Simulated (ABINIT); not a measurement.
# MgO (P6_3mc): a self-consistent loop beyond G0W0, cycle by cycle, part 3 of 3

How far does self-consistency move the gap of MgO (P6_3mc)?

ABINIT 10.8.3; PBEsol and many-body steps on it, plane waves. Known limits of the many-body steps: not at the basis limit; coarse k mesh.

So far. Step 10 (evGW, cycle 1): Against G0W0 in ABINIT (3×3×2 mesh, 73 bands, screening to 130.6 eV, Godby-Needs plasmon pole), the gap moves by +0.976 eV. Step 13 (evGW, cycle 2): Against the cycle before, the gap moves by +0.109 eV.

**16. evGW, cycle 3**

This step: evGW on PBEsol, plane waves, norm-conserving pseudopotentials.

Contents of run.abi:

```
acell 3*1.0 Angstrom
rprim 
  3.307786986490 0.000000000027 0.000000000000
  -1.653893493269 2.864627560595 0.000000000000
  0.000000000000 0.000000000000 4.982881670000
ntypat 2
znucl 12 8
natom 4
typat 1 1 2 2
xred 
  0.333333333333 0.666666666667 0.002159740000
  0.666666666667 0.333333333333 0.502159740000
  0.333333333333 0.666666666667 0.402440260000
  0.666666666667 0.333333333333 0.902440260000
pp_dirpath "pseudos"
pseudos "Mg.upf, O.upf"
ecut 38
ngkpt 3 3 2
nshiftk 1
shiftk 0 0 0
kptopt 1
chksymbreak 0
istwfk *1
occopt 1
irdwfk 1
optdriver 4
nband 73
gwcalctyp 10
ecutsigx 38
symsigma 1
nkptgw 6
kptgw 
  0.0000000000 0.0000000000 0.0000000000
  0.3333333333 0.0000000000 0.0000000000
  0.3333333333 0.3333333333 0.0000000000
  0.0000000000 0.0000000000 0.5000000000
  0.3333333333 0.0000000000 0.5000000000
  0.3333333333 0.3333333333 0.5000000000
bdgw 
  11 30
  11 30
  11 30
  11 30
  11 30
  11 30
ecuteps 4.8
irdscr 1
ppmodel 1
irdqps 1
indata_prefix "in"
outdata_prefix "out"
tmpdata_prefix "tmp"
```

Started as:

```sh
$ OMP_NUM_THREADS=1 mpirun -n 4 abinit run.abi > log
```

Numbers of over 12 decimals in the logs are rounded to 6 here.

Output:

```text
.Version 10.8.3 of ABINIT. v10.8.2 released Aug 2026.

 Symmetries : space group P6_3 m c (#186); Bravais hP (primitive hexag.)
[... echo of the input left out ...]
== DATASET  1 ==================================================================
-   mpi_nproc: 4, omp_nthreads: 1 (-1 if OMP is not activated)

--- !DatasetInfo
iteration_state: {dtset: 1, }
dimensions: {natom: 4, nkpt: 6, mband: 73, nsppol: 1, nspinor: 1, nspden: 1, mpw: 3588, }
cutoff_energies: {ecut:  38.0, pawecutdg:  -1.0, }
[...]
.  kptgw no:  4; Maximum DeltaE = (  -0.008   0.000) for band index: 16
.  kptgw no:  5; Maximum DeltaE = (  -0.008  -0.000) for band index: 15
.  kptgw no:  6; Maximum DeltaE = (   0.007   0.000) for band index: 17

== END DATASET(S) ==============================================================
================================================================================

 -outvars: echo values of variables after computation  --------
           etotal      0.0000000000E+00
            nband          73
             nkpt           6
          spgroup         186
 [... the other variables as echoed above ...]

 Calculation completed.
```

The job ended after 34 s (4 MPI ranks of Arm Neoverse V1, shared host; peak memory 0.92 GiB; 2.3 min of CPU time).

Numbers from this step:

| Property | Result |
| --- | --- |
| quasiparticle gap on the mesh | 6.411 eV |
| gap of the density functional on the mesh | 3.365 eV |
| k of the valence top | 0, 0, 0 |
| k of the conduction bottom | 0, 0, 0 |
| least direct quasiparticle gap on the computed points | 6.411 eV |

Against the cycle before, the gap moves by +0.017 eV.

**17. Screening, 3×3×2 mesh, 73 bands, screening to 130.6 eV**

This step: RPA screening on PBEsol, plane waves, norm-conserving pseudopotentials.

Contents of run.abi:

```
acell 3*1.0 Angstrom
rprim 
  3.307786986490 0.000000000027 0.000000000000
  -1.653893493269 2.864627560595 0.000000000000
  0.000000000000 0.000000000000 4.982881670000
ntypat 2
znucl 12 8
natom 4
typat 1 1 2 2
xred 
  0.333333333333 0.666666666667 0.002159740000
  0.666666666667 0.333333333333 0.502159740000
  0.333333333333 0.666666666667 0.402440260000
  0.666666666667 0.333333333333 0.902440260000
pp_dirpath "pseudos"
pseudos "Mg.upf, O.upf"
ecut 38
ngkpt 3 3 2
nshiftk 1
shiftk 0 0 0
kptopt 1
chksymbreak 0
istwfk *1
occopt 1
irdwfk 1
optdriver 3
nband 73
ecuteps 4.8
inclvkb 2
awtr 1
symchi 1
gwcalctyp 10
mbpt_sciss 3.514 eV
nqptdm 1
qptdm 
  0 0 0
indata_prefix "in"
outdata_prefix "out"
tmpdata_prefix "tmp"
```

Output:

```text
.Version 10.8.3 of ABINIT. v10.8.2 released Aug 2026.

 Symmetries : space group P6_3 m c (#186); Bravais hP (primitive hexag.)
[... echo of the input left out ...]
== DATASET  1 ==================================================================
-   mpi_nproc: 4, omp_nthreads: 1 (-1 if OMP is not activated)

--- !DatasetInfo
iteration_state: {dtset: 1, }
dimensions: {natom: 4, nkpt: 6, mband: 73, nsppol: 1, nspinor: 1, nspden: 1, mpw: 3588, }
cutoff_energies: {ecut:  38.0, pawecutdg:  -1.0, }
[...]
[... chi0 elements left out ...]
 For q-point:  0.000010 0.000020 0.000030
  dielectric constant =   2.5363
  dielectric constant without local fields =   2.6847

  Average fulfillment of the sum rule on Im[epsilon] for q-point    1 :     46.95  [%]
[... wings left out ...]
== END DATASET(S) ==============================================================
================================================================================

 -outvars: echo values of variables after computation  --------
           etotal      0.0000000000E+00
            nband          73
             nkpt           6
          spgroup         186
 [... the other variables as echoed above ...]

 Calculation completed.
```

It took 4.4 s on 4 MPI ranks; peak memory 0.46 GiB; 17 s of CPU time.

Numbers from this step:

```yaml
eps_infinity_with_local_fields_on_this_mesh_along_the_program_s_q_direction: 2.536
the_same_without_local_fields: 2.685
plasma_frequency: 30.57 eV
plane_waves_in_the_screening_matrix: 159
```

This screening uses the functional's bands under a rigid shift, the mean opening of the cycle before.

**18. Screening, 3×3×2 mesh, 73 bands, screening to 130.6 eV**

This step: RPA screening on PBEsol from quasiparticle energies, plane waves, norm-conserving pseudopotentials.

Edit run.abi of step 17 so:

```diff
@@ -31,7 +31,11 @@
 symchi 1
+irdqps 1
 gwcalctyp 10
-mbpt_sciss 3.514 eV
-nqptdm 1
+nqptdm 5
 qptdm 
-  0 0 0
+  0.3333333333 0.0000000000 0.0000000000
+  0.3333333333 0.3333333333 0.0000000000
+  0.0000000000 0.0000000000 0.5000000000
+  0.3333333333 0.0000000000 0.5000000000
+  0.3333333333 0.3333333333 0.5000000000
 indata_prefix "in"
```

Contents of mrgscr.stdin:

```
2
merged
q0_SCR
out_SCR
1
```

Started as:

```sh
$ OMP_NUM_THREADS=1 mpirun -n 4 abinit run.abi > log; mrgscr < mrgscr.stdin
```

Output:

```text
.Version 10.8.3 of ABINIT. v10.8.2 released Aug 2026.

 Symmetries : space group P6_3 m c (#186); Bravais hP (primitive hexag.)
[... echo of the input left out ...]
== DATASET  1 ==================================================================
-   mpi_nproc: 4, omp_nthreads: 1 (-1 if OMP is not activated)

--- !DatasetInfo
iteration_state: {dtset: 1, }
dimensions: {natom: 4, nkpt: 6, mband: 73, nsppol: 1, nspinor: 1, nspden: 1, mpw: 3588, }
cutoff_energies: {ecut:  38.0, pawecutdg:  -1.0, }
[...]
q-point number  1        q = ( 0.333333, 0.000000, 0.000000) [r.l.u.]
--------------------------------------------------------------------------------
[... chi0 elements left out ...]
  Average fulfillment of the sum rule on Im[epsilon] for q-point    2 :     53.40  [%]

--------------------------------------------------------------------------------
  q-point number  2        q = ( 0.333333, 0.333333, 0.000000) [r.l.u.]
--------------------------------------------------------------------------------
[... chi0 elements left out ...]
  Average fulfillment of the sum rule on Im[epsilon] for q-point    3 :     49.90  [%]

 [... 3 further q-points ...]
```

Run time: 6.4 s. Hardware: 4 MPI ranks; peak memory 0.52 GiB.

This step gave:

```
plasma frequency                    : 30.57 eV
plane waves in the screening matrix : 159
```

This screening reads the quasiparticle levels of the cycle before.

**19. evGW, cycle 4**

This step: evGW on PBEsol, plane waves, norm-conserving pseudopotentials.

Edit run.abi of step 18 so:

```diff
@@ -25,12 +25,10 @@
 irdwfk 1
-optdriver 3
+optdriver 4
 nband 73
-ecuteps 4.8
-inclvkb 2
-awtr 1
-symchi 1
-irdqps 1
 gwcalctyp 10
-nqptdm 5
-qptdm 
+ecutsigx 38
+symsigma 1
+nkptgw 6
+kptgw 
+  0.0000000000 0.0000000000 0.0000000000
   0.3333333333 0.0000000000 0.0000000000
@@ -40,2 +38,13 @@
   0.3333333333 0.3333333333 0.5000000000
+bdgw 
+  11 30
+  11 30
+  11 30
+  11 30
+  11 30
+  11 30
+ecuteps 4.8
+irdscr 1
+ppmodel 1
+irdqps 1
 indata_prefix "in"
```

Started as:

```sh
$ OMP_NUM_THREADS=1 mpirun -n 4 abinit run.abi > log
```

Output:

```text
.Version 10.8.3 of ABINIT. v10.8.2 released Aug 2026.

 Symmetries : space group P6_3 m c (#186); Bravais hP (primitive hexag.)
[... echo of the input left out ...]
== DATASET  1 ==================================================================
-   mpi_nproc: 4, omp_nthreads: 1 (-1 if OMP is not activated)

--- !DatasetInfo
iteration_state: {dtset: 1, }
dimensions: {natom: 4, nkpt: 6, mband: 73, nsppol: 1, nspinor: 1, nspden: 1, mpw: 3588, }
cutoff_energies: {ecut:  38.0, pawecutdg:  -1.0, }
[...]
.  kptgw no:  4; Maximum DeltaE = (  -0.001  -0.000) for band index: 15
.  kptgw no:  5; Maximum DeltaE = (  -0.001  -0.000) for band index: 15
.  kptgw no:  6; Maximum DeltaE = (   0.001   0.000) for band index: 17

== END DATASET(S) ==============================================================
================================================================================

 -outvars: echo values of variables after computation  --------
           etotal      0.0000000000E+00
            nband          73
             nkpt           6
          spgroup         186
 [... the other variables as echoed above ...]

 Calculation completed.
```

Elapsed: 34 s, on 4 MPI ranks; peak memory 0.92 GiB.

Numbers from this step:

* quasiparticle gap on the mesh: 6.413 eV
* gap of the density functional on the mesh: 3.365 eV
* k of the valence top: 0, 0, 0
* k of the conduction bottom: 0, 0, 0
* least direct quasiparticle gap on the computed points: 6.413 eV

Against the cycle before, the gap moves by +0.002 eV.

**20. The runs together**

Times are wall times on 4 MPI ranks of Arm Neoverse V1, shared host, good to a factor of about two. A run's time includes the screening step that it read.

| run | mesh | bands | screening cutoff (eV) | DFT gap (eV) | gap on the mesh (eV) | direct (eV) | ε∞ used | time |
| --- | --- | --- | --- | --- | --- | --- | --- | --- |
| G0W0 | 3×3×2 | 73 | 130.6 | 3.365 | 5.309 | 5.309 | 3.16 | 12 s |
| evGW0, cycle 1 | 3×3×2 | 73 | 130.6 | 3.365 | 5.722 | 5.722 | 3.16 | 43 s |
| evGW0, cycle 2 | 3×3×2 | 73 | 130.6 | 3.365 | 5.654 | 5.654 | 3.16 | 43 s |
| evGW0, cycle 3 | 3×3×2 | 73 | 130.6 | 3.365 | 5.649 | 5.649 | 3.16 | 43 s |
| evGW, cycle 1 | 3×3×2 | 73 | 130.6 | 3.365 | 6.285 | 6.285 | 2.64 | 45 s |
| evGW, cycle 2 | 3×3×2 | 73 | 130.6 | 3.365 | 6.394 | 6.394 | 2.55 | 45 s |
| evGW, cycle 3 | 3×3×2 | 73 | 130.6 | 3.365 | 6.411 | 6.411 | 2.54 | 45 s |
| evGW, cycle 4 | 3×3×2 | 73 | 130.6 | 3.365 | 6.413 | 6.413 | 2.54 | 45 s |

**21. Summary of results**

- G0W0: 5.309 eV
- evGW0, cycle 1: 5.722 eV
- evGW0, cycle 2: 5.654 eV
- evGW0, cycle 3: 5.649 eV
- evGW, cycle 1: 6.285 eV
- evGW, cycle 2: 6.394 eV
- evGW, cycle 3: 6.411 eV
- evGW, cycle 4: 6.413 eV
- known limits: not at the basis limit; coarse k mesh

**Reading.** Only the bands that the input lists are updated; the others, empty or deep, keep the functional's energies or take a rigid shift. The evGW loop starts from the last levels of evGW0, so its cycles and time come on top of those. evGW0 ends at 5.65 eV, +0.34 eV from G0W0, after 3 cycles that took 1.7 min beside the first screening; the last moved the gap by 0.005 eV. evGW ends at 6.41 eV, +1.10 eV from G0W0, after 4 cycles that took 3 min beside the first screening; the last moved the gap by 0.002 eV. The first cycle of evGW0 takes the full correction, without the factor Z, so it overshoots the one-shot value. Bands and cutoff are finite, so the gap is not at the basis limit. The miss can reach some tenths of an eV and take either sign; the mesh is an error of its own. The 3×3×2 mesh is coarse for this cell, which bears on the long-range parts of exchange and screening. In the updated screening the q = 0 part is built from Kohn-Sham bands under a rigid shift, the other q from the quasiparticle levels.

[Paths, hosts, dates, memory and timing lines, banners, echoed tables and standing remarks are left out of the program output.]

[Logs are printed without paths, hosts, clocks, repeated set-up lines and the standing remarks that a program may print on its own settings, such as how far it seeks lower states.]

[Runs of the session that timed out or met a known fault of the program may be left out.]

[Hosts, paths, dates, database ids (printed as entryN), source tags and the programs' standing remarks are cut or masked in the printed files.]

[G0W0 gaps are taken among the corrected bands and points alone; a level outside them can change the order at an edge.]

[Where the unnamed code stands beside ABINIT at settings called matched, ABINIT's density can come from a denser mesh and the files from another edition; pairs whose starting gaps differed by over 0.03 eV were left out, so agreement reads better than it is.]
